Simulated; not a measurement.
## Charge state +1 of Sc_i (4-fold void) in ScF3 (Pm-3m)

How does the lattice of ScF3 (Pm-3m) respond to Sc_i (4-fold void) at charge +1, and which states lie at the filling edge? The model is a cell of 48 host atoms with 1 Sc put in.

Main program and level: unnamed code; plane-wave PAW DFT, LDA and PBEsol; relaxation and single points of a defect supercell at fixed charge in a uniform background.

## Step 1: The structure

The cell holds 49 atoms: 13 Sc and 36 F. Its edges and angles: a = 8.884 Å, b = 8.884 Å, c = 11.238 Å, α = 71.6°, β = 71.6°, γ = 66.4°. It derives from ScF3 (space group Pm-3m). Nearest the centre at fractional (0.251, 0.749, 0.375): Sc49 at 0.00 Å, F20 at 1.98 Å, F11 at 1.98 Å, F9 at 1.99 Å, F21 at 1.99 Å, Sc5 at 2.80 Å, Sc3 at 2.81 Å, Sc6 at 2.81 Å. The cell carries charge +1.

The host's dielectric constants go in as inputs: 2.28 for the electrons alone, 7.95 with the ions, computed on the host (DFPT, LDA).

The cell's shortest repeat is 8.9 Å.

## Step 2: Geometry, LDA

The atoms start from small random displacements. Forces are taken at one point at (¼, ¼, ¼). The cell holds 1 electron fewer than the neutral one, with a uniform background that keeps it neutral on the whole.

qp1.relax/input.yaml

```yaml
crystal:
  lattice:
    - [-2.80940476, 4.86603183, 6.88161698]
    - [5.61880952, 5.0e-08, 6.88161701]
    - [5.61880952, 9.73206357, -7.0e-08]
  atoms:
    - { symbol: Sc, position: [0.0, 0.0, 0.0] }
    - { symbol: Sc, position: [0.0, 0.33333333, 0.16666667] }
    - { symbol: Sc, position: [0.0, 0.66666667, 0.33333333] }
    - { symbol: Sc, position: [0.5, 0.16666667, 0.08333333] }
    - { symbol: Sc, position: [0.5, 0.5, 0.25] }
    - { symbol: Sc, position: [0.5, 0.83333333, 0.41666667] }
    - { symbol: F, position: [1.75e-06, 0.16666491, 0.08333421] }
    - { symbol: F, position: [1.75e-06, 0.49999825, 0.25000088] }
    - { symbol: F, position: [1.75e-06, 0.83333158, 0.41666754] }
    - { symbol: F, position: [0.50000175, 0.33333158, 0.16666754] }
    - { symbol: F, position: [0.50000175, 0.66666491, 0.33333421] }
    - { symbol: F, position: [0.50000175, 0.99999825, 8.8e-07] }
    - { symbol: F, position: [0.49999825, 1.75e-06, 0.25000088] }
    - { symbol: F, position: [0.49999825, 0.33333509, 0.41666754] }
    - { symbol: F, position: [0.49999825, 0.66666842, 0.08333421] }
    - { symbol: F, position: [0.99999825, 0.16666842, 0.33333421] }
    - { symbol: F, position: [0.99999825, 0.50000175, 8.8e-07] }
    - { symbol: F, position: [0.99999825, 0.83333509, 0.16666754] }
    - { symbol: F, position: [0.25, 0.25, 0.12499825] }
    - { symbol: F, position: [0.25, 0.58333333, 0.29166491] }
    - { symbol: F, position: [0.25, 0.91666667, 0.45833158] }
    - { symbol: F, position: [0.75, 0.08333333, 0.04166491] }
    - { symbol: F, position: [0.75, 0.41666667, 0.20833158] }
    - { symbol: F, position: [0.75, 0.75, 0.37499825] }
    - { symbol: Sc, position: [0.0, 0.0, 0.5] }
    - { symbol: Sc, position: [0.0, 0.33333333, 0.66666667] }
    - { symbol: Sc, position: [0.0, 0.66666667, 0.83333333] }
    - { symbol: Sc, position: [0.5, 0.16666667, 0.58333333] }
    - { symbol: Sc, position: [0.5, 0.5, 0.75] }
    - { symbol: Sc, position: [0.5, 0.83333333, 0.91666667] }
    - { symbol: F, position: [1.75e-06, 0.16666491, 0.58333421] }
    - { symbol: F, position: [1.75e-06, 0.49999825, 0.75000088] }
    - { symbol: F, position: [1.75e-06, 0.83333158, 0.91666754] }
    - { symbol: F, position: [0.50000175, 0.33333158, 0.66666754] }
    - { symbol: F, position: [0.50000175, 0.66666491, 0.83333421] }
    - { symbol: F, position: [0.50000175, 0.99999825, 0.50000088] }
    - { symbol: F, position: [0.49999825, 1.75e-06, 0.75000088] }
    - { symbol: F, position: [0.49999825, 0.33333509, 0.91666754] }
    - { symbol: F, position: [0.49999825, 0.66666842, 0.58333421] }
    - { symbol: F, position: [0.99999825, 0.16666842, 0.83333421] }
    - { symbol: F, position: [0.99999825, 0.50000175, 0.50000088] }
    - { symbol: F, position: [0.99999825, 0.83333509, 0.66666754] }
    - { symbol: F, position: [0.25, 0.25, 0.62499825] }
    - { symbol: F, position: [0.25, 0.58333333, 0.79166491] }
    - { symbol: F, position: [0.25, 0.91666667, 0.95833158] }
    - { symbol: F, position: [0.75, 0.08333333, 0.54166491] }
    - { symbol: F, position: [0.75, 0.41666667, 0.70833158] }
    - { symbol: F, position: [0.75, 0.75, 0.87499825] }
    - { symbol: Sc, position: [0.250965, 0.749035, 0.374517] }
  host:
    repeats: [1, 1, 2]
    atoms:
      - { symbol: Sc, position: [0.0, 0.0, 0.0] }
      - { symbol: Sc, position: [0.0, 0.33333333, 0.33333333] }
      # ... 22 more atoms of the perfect host
total_charge: 1
basis:
  ecutwfc: 420
  xc_grid: 2
hamiltonian:
  xc: lda
kpoints:
  mp_grid: { grid: [1, 1, 1], shift: [0.25, 0.25, 0.25] }
scf:
  occupations: { method: fixed }
  max_iter: 100
output:
  forces: true
  charged_corrections:
    epsilon: 2.28
    static_epsilon: 7.95
    defect_position: [0.250965, 0.749035, 0.374517]
relax:
  f_tol: 0.02
  max_steps: 80
  random_displacement: { seed: 2139 }
checkpoint:
  write: "../qp1.relax.run"
  compress: false
  write_wavefunctions: true
  write_every: 100000
```

The run is started by

```console
$ dft run input.yaml --threads 4 --pin off --max-ram 6594MiB --backend cpu --events-out ev --progress --plain --runs-dir out
```

Numbers of over 12 decimals in the logs are rounded to 6 here.

Log:

```text
[... repeated set-up lines and file paths are left out, and long positions are rounded to six places ...]
Engine: dft, aarch64-unknown-linux-gnu
Pseudopotentials: kind: paw
Pseudopotential: Sc, paw, valence charge 11, recommended cutoff 420 eV (normal), Sc.paw
Pseudopotential: F, paw, valence charge 7, recommended cutoff 420 eV (normal), F.paw
Functional definition: SPW92
  exchange = slater_x
  correlation = pw_c
Crystal: 49 atoms, lattice volume = 752.610 Å³
Basis set: ecut = 420 eV, 14745 PW (Γ), exchange–correlation on 120×120×160 points (8 copies of the dense FFT grid, shifted against one another)
Bands: 246, of which v1, the nominal top of the filled ones, is band 197 counted from 1 (196 counted from 0)
Symmetry: 1 space group operations
k-points: 1
Non-local potential: Sc, projectors of the file, l = 0: 3, l = 1: 2, l = 2: 3, l = 3: 1
Non-local potential: F, projectors of the file, l = 0: 2, l = 1: 2, l = 2: 1
PAW form: soft (Blöchl's): semilocal exchange-correlation on the pseudo side does not see the compensation charge
PAW frozen core: Sc, regenerated for the run's functional, and the local potential with it (the file was generated under x = pbe(κ = 0.804, μ = 0.219515), c = pbe(β = 0.066725))
PAW frozen core: F, regenerated for the run's functional, and the local potential with it (the file was generated under x = pbe(κ = 0.804, μ = 0.219515), c = pbe(β = 0.066725))
PAW one-centre angular grid: Sc, 590 points (default); XC on 64 Gauss nodes
PAW one-centre angular grid: F, 110 points (default); XC on 64 Gauss nodes
Initial density: superposition of atomic densities (neutral atoms scaled as one to the charged cell's electrons: chi_scale 0, normalization atom), corrected by the library's trained network
Initial wavefunctions: pseudopotential atomic-orbital guess
Functional: x = slater, c = lda
SCF iter   1: F=—  HF=-55824.149462 eV  |F-HF|=—  |Δ(HF+E_count)|=         —  Δρ=1.57e-2  dr2=1.76e0  ethr=1.77e-3  ⟨swp⟩=3.0  Hψ=683  notcnv=0  defer=44
preconditioner: auto → Resta (q_TF=auto, 2.449 Å⁻¹)  ε∞=3.3  [insulator: Δε(μ)=0.675 eV  Ē_g=17.165 eV  n_scr=198 (ndim 8)  ℏωp=26.0 eV  f_vac=0.275  ε∞_Penn≈3.3]
SCF iter   2: F=—  HF=-55823.689810 eV  |F-HF|=—  |Δ(HF+E_count)|=   4.60e-1  Δρ=7.22e-3  dr2=2.99e-1  ethr=4.47e-4  ⟨swp⟩=2.0  Hψ=363  notcnv=0  defer=46
SCF iter   3: F=—  HF=-55823.613016 eV  |F-HF|=—  |Δ(HF+E_count)|=   7.68e-2  Δρ=3.03e-3  dr2=1.07e-1  ethr=7.58e-5  ⟨swp⟩=2.0  Hψ=402  notcnv=0  defer=47
SCF iter   4: F=—  HF=-55823.588839 eV  |F-HF|=—  |Δ(HF+E_count)|=   2.42e-2  Δρ=1.12e-3  dr2=1.38e-2  ethr=2.71e-5  ⟨swp⟩=3.0  Hψ=408  notcnv=0  defer=47
SCF iter   5: F=—  HF=-55823.589260 eV  |F-HF|=—  |Δ(HF+E_count)|=   4.21e-4  Δρ=8.27e-4  dr2=6.00e-3  ethr=3.49e-6  ⟨swp⟩=3.0  Hψ=463  notcnv=0  defer=47
SCF iter   6: F=—  HF=-55823.590862 eV  |F-HF|=—  |Δ(HF+E_count)|=   1.60e-3  Δρ=8.39e-4  dr2=2.38e-3  ethr=1.52e-6  ⟨swp⟩=2.0  Hψ=404  notcnv=0  defer=47
SCF iter   7: F=—  HF=-55823.590784 eV  |F-HF|=—  |Δ(HF+E_count)|=   7.79e-5  Δρ=3.12e-4  dr2=4.34e-4  ethr=6.05e-7  ⟨swp⟩=2.0  Hψ=405  notcnv=0  defer=47
SCF iter   8: F=—  HF=-55823.590882 eV  |F-HF|=—  |Δ(HF+E_count)|=   9.79e-5  Δρ=1.00e-4  dr2=6.64e-5  ethr=1.10e-7  ⟨swp⟩=2.0  Hψ=315  notcnv=0  defer=47
SCF iter   9: F=-55823.590929 eV  HF=-55823.590924 eV  |F-HF|=4.74e-6  |Δ(HF+E_count)|=   4.19e-5  Δρ=2.68e-5  dr2=5.99e-6  ethr=2.54e-9  ⟨swp⟩=2.0  Hψ=763  notcnv=0
SCF 1 converged in 9 iterations: F = -55823.590929 eV  dr2 = 5.99e-6
  greatest PAW one-centre occupation: 0.998 electrons in one spin orbital (limit 2), on the Sc atom at site 26 (counted from 0), in its partial waves of l = 0
relax step   1: F+E_penalty+E_count = -55823.59092873 eV  Δ(F+E_penalty+E_count) = +0.000e0 eV  max|allowed force component| = 3.924e0 eV/Å  Δτ_max = 0.0000 Å  (9 SCF iters, dr2 threshold 1.00e-5 eV, accepted)
[... the SCF cycles and remarks between the steps are left out from here to the last step ...]
relax step   2: F+E_penalty+E_count = -55825.34419667 eV  Δ(F+E_penalty+E_count) = -1.753e0 eV  max|allowed force component| = 1.844e0 eV/Å  Δτ_max = 0.1194 Å  (8 SCF iters, dr2 threshold 1.00e-4 eV, accepted)
relax step   3: F+E_penalty+E_count = -55826.02702103 eV  Δ(F+E_penalty+E_count) = -6.828e-1 eV  max|allowed force component| = 3.705e-1 eV/Å  Δτ_max = 0.1493 Å  (7 SCF iters, dr2 threshold 1.00e-4 eV, accepted)
relax step   4: F+E_penalty+E_count = -55826.19225346 eV  Δ(F+E_penalty+E_count) = -1.652e-1 eV  max|allowed force component| = 3.587e-1 eV/Å  Δτ_max = 0.1950 Å  (8 SCF iters, dr2 threshold 8.58e-6 eV, accepted)
relax step   5: F+E_penalty+E_count = -55826.36782300 eV  Δ(F+E_penalty+E_count) = -1.756e-1 eV  max|allowed force component| = 2.920e-1 eV/Å  Δτ_max = 0.1979 Å  (10 SCF iters, dr2 threshold 8.04e-6 eV, accepted)
relax step   6: F+E_penalty+E_count = -55826.57659170 eV  Δ(F+E_penalty+E_count) = -2.088e-1 eV  max|allowed force component| = 3.335e-1 eV/Å  Δτ_max = 0.2000 Å  (8 SCF iters, dr2 threshold 5.65e-5 eV, accepted)
relax step   7: F+E_penalty+E_count = -55826.76251969 eV  Δ(F+E_penalty+E_count) = -1.859e-1 eV  max|allowed force component| = 2.479e-1 eV/Å  Δτ_max = 0.1963 Å  (8 SCF iters, dr2 threshold 7.37e-5 eV, accepted)
relax step   8: F+E_penalty+E_count = -55826.81394179 eV  Δ(F+E_penalty+E_count) = -5.142e-2 eV  max|allowed force component| = 2.348e-1 eV/Å  Δτ_max = 0.0914 Å  (7 SCF iters, dr2 threshold 3.40e-5 eV, accepted)
relax step   9: F+E_penalty+E_count = -55826.86628524 eV  Δ(F+E_penalty+E_count) = -5.234e-2 eV  max|allowed force component| = 1.320e-1 eV/Å  Δτ_max = 0.2000 Å  (9 SCF iters, dr2 threshold 3.05e-5 eV, accepted)
relax step  10: F+E_penalty+E_count = -55826.86994574 eV  Δ(F+E_penalty+E_count) = -3.661e-3 eV  max|allowed force component| = 1.749e-1 eV/Å  Δτ_max = 0.0555 Å  (9 SCF iters, dr2 threshold 5.52e-6 eV, accepted)
relax step  11: F+E_penalty+E_count = -55826.86803998 eV  Δ(F+E_penalty+E_count) = +1.906e-3 eV  max|allowed force component| = 2.425e-1 eV/Å  Δτ_max = 0.2000 Å  (8 SCF iters, dr2 threshold 9.68e-6 eV, rejected (line search))
relax step  12: F+E_penalty+E_count = -55826.89157096 eV  Δ(F+E_penalty+E_count) = -2.163e-2 eV  max|allowed force component| = 7.252e-2 eV/Å  Δτ_max = 0.0987 Å  (11 SCF iters, accepted)
relax step  13: F+E_penalty+E_count = -55826.89673739 eV  Δ(F+E_penalty+E_count) = -5.166e-3 eV  max|allowed force component| = 6.900e-2 eV/Å  Δτ_max = 0.0655 Å  (10 SCF iters, dr2 threshold 9.04e-7 eV, accepted)
relax step  14: F+E_penalty+E_count = -55826.89815499 eV  Δ(F+E_penalty+E_count) = -1.418e-3 eV  max|allowed force component| = 3.444e-2 eV/Å  Δτ_max = 0.0196 Å  (7 SCF iters, dr2 threshold 8.18e-7 eV, accepted)
SCF iter   1: F=—  HF=-55826.897864 eV  |F-HF|=—  |Δ(HF+E_count)|=         —  Δρ=4.16e-4  dr2=1.09e-3  ethr=2.10e-6  ⟨swp⟩=4.0  Hψ=475  notcnv=0  defer=47
SCF iter   2: F=—  HF=-55826.897716 eV  |F-HF|=—  |Δ(HF+E_count)|=   1.48e-4  Δρ=2.47e-4  dr2=5.19e-4  ethr=2.76e-7  ⟨swp⟩=3.0  Hψ=413  notcnv=0  defer=47
SCF iter   3: F=—  HF=-55826.897653 eV  |F-HF|=—  |Δ(HF+E_count)|=   6.26e-5  Δρ=1.46e-4  dr2=1.79e-4  ethr=1.32e-7  ⟨swp⟩=3.0  Hψ=390  notcnv=0  defer=43
SCF iter   4: F=—  HF=-55826.897655 eV  |F-HF|=—  |Δ(HF+E_count)|=   1.84e-6  Δρ=6.75e-5  dr2=3.55e-5  ethr=4.55e-8  ⟨swp⟩=2.0  Hψ=351  notcnv=0  defer=42
SCF iter   5: F=—  HF=-55826.898818 eV  |F-HF|=—  |Δ(HF+E_count)|=   1.16e-3  Δρ=2.21e-5  dr2=2.81e-6  ethr=9.00e-9  ⟨swp⟩=2.0  Hψ=353  notcnv=0  defer=42
SCF iter   6: F=—  HF=-55826.898818 eV  |F-HF|=—  |Δ(HF+E_count)|=   1.02e-7  Δρ=7.26e-6  dr2=6.09e-7  ethr=7.14e-10  ⟨swp⟩=3.0  Hψ=356  notcnv=0  defer=42
SCF iter   7: F=—  HF=-55826.898818 eV  |F-HF|=—  |Δ(HF+E_count)|=   2.99e-8  Δρ=3.60e-6  dr2=1.42e-7  ethr=1.54e-10  ⟨swp⟩=3.0  Hψ=353  notcnv=0  defer=42
SCF iter   8: F=-55826.898818 eV  HF=-55826.898818 eV  |F-HF|=1.16e-9  |Δ(HF+E_count)|=   2.09e-9  Δρ=1.68e-6  dr2=2.35e-8  ethr=2.54e-11  ⟨swp⟩=4.0  Hψ=614  notcnv=0
SCF 15 converged in 8 iterations: F = -55826.898818 eV  dr2 = 2.35e-8
relax step  15: F+E_penalty+E_count = -55826.89881827 eV  Δ(F+E_penalty+E_count) = -6.633e-4 eV  max|allowed force component| = 1.601e-2 eV/Å  Δτ_max = 0.0081 Å  (8 SCF iters, accepted)
NSCF: frozen V_eff on 1 k-points
the band table was solved once a step of the walk had ended and its energy, with any forces and stress, was formed, with the checks that follow a solve (1042 applications of the Hamiltonian). They found nothing against the state; [...]
SCF converged after 8 iterations
Free energy (F): -55826.898818 eV
Harris-Foulkes:  -55826.898818 eV  (|F-HF|=1.16e-9)
Internal energy: -55826.898818 eV  (E = F + TS)
E sigma→0 (E₀):  -55826.898818 eV
Fermi energy:    6.338523 eV
--- Per-component energies (eV) ---
  E_band       = -4709.888746
  E_kinetic    = 10801.614656
  E_local      = -41028.442688  (includes V_loc(G=0)·N_el)
  E_nonlocal   = 3787.576969
  E_hartree    = 15474.451915
  E_xc         = -4154.042918
  E_vxc        = -5313.540190  (∫ρ·V_xc dr)
  E_paw        = -18563.723791  (= ΣΔE_a)
  E_vpaw       = -3906.072738  (= ΣTr[D̂ρ^β])
  E_aug_tail   = 0.073246  (compensation charges beyond the density's cutoff)
  E_ewald      = -22152.447265
  E_core_change = 8.041058  (= ΣΔE_core)
  E_smearing   = -0.000000  (= −TS)
  E_closure    = -0.000000  (closes the sum)
  E_deformation_potential = 11.483222  (in the stress; not in F)
  Σ components = -55826.898818   (vs F -55826.898818, Δ=0.00e0)
--- Forces (eV/Å), atoms counted from 1 ---
  atom   1  Sc    -0.00648661    -0.01030894     0.00339067
  atom   2  Sc     0.00333908    -0.00322218    -0.00352857
  atom   3  Sc     0.01447777    -0.00385202    -0.01171623
  [... 1 atom left out ...]
  atom   5  Sc    -0.00608155     0.01600995    -0.00065835
  atom   6  Sc    -0.00496021    -0.00235394     0.00177283
  [... 2 atoms left out ...]
  atom   9  F     -0.00419812    -0.00017663     0.00172829
  [... 1 atom left out ...]
  atom  11  F      0.00002848     0.00104507     0.00422140
  [... 3 atoms left out ...]
  atom  15  F      0.00316104    -0.00374647     0.00354558
  [... 4 atoms left out ...]
  atom  20  F     -0.00351555    -0.00402528     0.00854490
  atom  21  F     -0.00615217    -0.00155548     0.00080897
  [... 3 atoms left out ...]
  atom  25  Sc     0.00417797    -0.00682414    -0.00152811
  [... 23 atoms left out ...]
  atom  49  Sc     0.00405381    -0.00207203    -0.00167882
  max |Σ_I F_I| component: 6.55e-5 eV/Å
--- Charged-cell corrections in eV (Makov–Payne, q = +1.000 e, ε = 7.950) ---
  F (periodic)     = -55826.898818  (uncorrected; the corrections below are reported, never added to it)
  E_corr1          = +0.280885  (monopole, q²α_M/2εL)
  F Makov-Payne    = -55826.617933  (F + E_corr1; no measured alignment; for a localised charge, not one spread in a band: unchecked)
  no potential alignment in this run, which stands beside a crystal: run the host's input off dft write-host-input, and read the two finished runs by dft place-levels (neither reads a slab, a wire or a sheet, whose cell leaves a vacuum)
--- Band table (eV) ---
  k-point 0: bands = ["-45.1284", "-45.1251", "-45.0292", "-44.9811", [... 238 left out ...] "8.8667", "8.9303", "9.0149", "9.0723"]
--- Relaxed structure (15 steps of the walk, 14 accepted, 0 SCFs on fresh bases) ---
  F+E_penalty+E_count = -55826.89881827 eV   max|allowed force component| = 1.601e-2 eV/Å
  atoms:
    - { symbol: Sc, position: [8.423075348269055e-5, 0.005468, -0.003485] }
    - { symbol: Sc, position: [0.004943, 0.328059, 0.168346] }
    - { symbol: Sc, position: [-0.003789, 0.668989, 0.324366] }
    [... 1 atom left out ...]
    - { symbol: Sc, position: [0.509991, 0.495422, 0.239315] }
    - { symbol: Sc, position: [0.501475, 0.838095, 0.418274] }
    [... 2 atoms left out ...]
    - { symbol: F, position: [-0.006149, 0.828594, 0.426589] }
    [... 1 atom left out ...]
    - { symbol: F, position: [0.487861, 0.669967, 0.335484] }
    [... 3 atoms left out ...]
    - { symbol: F, position: [0.516756, 0.662935, 0.076373] }
    [... 4 atoms left out ...]
    - { symbol: F, position: [0.254181, 0.595437, 0.262033] }
    - { symbol: F, position: [0.244313, 0.876449, 0.459171] }
    [... 3 atoms left out ...]
    - { symbol: Sc, position: [-0.012947, 0.010566, 0.502931] }
    [... 23 atoms left out ...]
    - { symbol: Sc, position: [0.243446, 0.640560, 0.438252] }
```

It took 2.2 min on 4 threads of Arm Neoverse V2, shared host; peak memory 1.2 GiB; 8.4 min of CPU time.

Step by step:

| step | energy less that of the first step (eV) | largest force component (eV/Å) |
| --- | --- | --- |
| 1 | 0.0000 | 3.9236 |
| 2 | -1.7533 | 1.8439 |
| 3 | -2.4361 | 0.3705 |
| 4 | -2.6013 | 0.3587 |
| 5 | -2.7769 | 0.2920 |
| 6 | -2.9857 | 0.3335 |
| 7 | -3.1716 | 0.2479 |
| 8 | -3.2230 | 0.2348 |
| 9 | -3.2754 | 0.1320 |
| 10 | -3.2790 | 0.1749 |
| 11 | -3.2771 | 0.2425 |
| 12 | -3.3006 | 0.0725 |
| 13 | -3.3058 | 0.0690 |
| 14 | -3.3072 | 0.0344 |
| 15 | -3.3079 | 0.0160 |

Relaxation step 11 was tried and not accepted.

The atoms that moved most (Å, from the sites as typed, ahead of the random displacement, the mean shift of all atoms taken out):

```csv
atom,dx,dy,dz,length
Sc49,-0.236,0.581,-0.790,1.009
F14,0.639,-0.111,-0.090,0.655
F41,-0.129,0.334,0.512,0.625
F21,-0.211,-0.022,-0.308,0.373
F20,-0.116,-0.270,0.120,0.318
F16,-0.285,0.049,0.015,0.290
F46,0.060,-0.236,0.120,0.272
F47,-0.003,-0.214,0.166,0.271
```

The largest force component ends at 0.0160 eV/Å, within the tolerance of 0.02 eV/Å. The energy fell by 3.31 eV, counted from the randomly displaced start.

Neighbours of Sc49 at the end:

```
atom  distance (Å)
 F20         2.108
 F41         2.156
 F14         2.183
 F21         2.185
 F11         2.190
  F9         2.192
 Sc3         2.767
 Sc5         2.881
```

(Part 1 of 2 ends here.)

[Logs are printed without paths, hosts, clocks, repeated set-up lines and the standing remarks that a program may print on its own settings, such as how far it seeks lower states.]

[Hosts, paths, dates, database ids (printed as entryN), source tags and the programs' standing remarks are cut or masked in the printed files.]

[A defect's name tells the site on which it was built; relaxed atoms can leave that site.]

[For some hosts the program warned that the k-mesh of the response run may be too coarse for force constants and the static dielectric constant; such warnings are not shown here.]
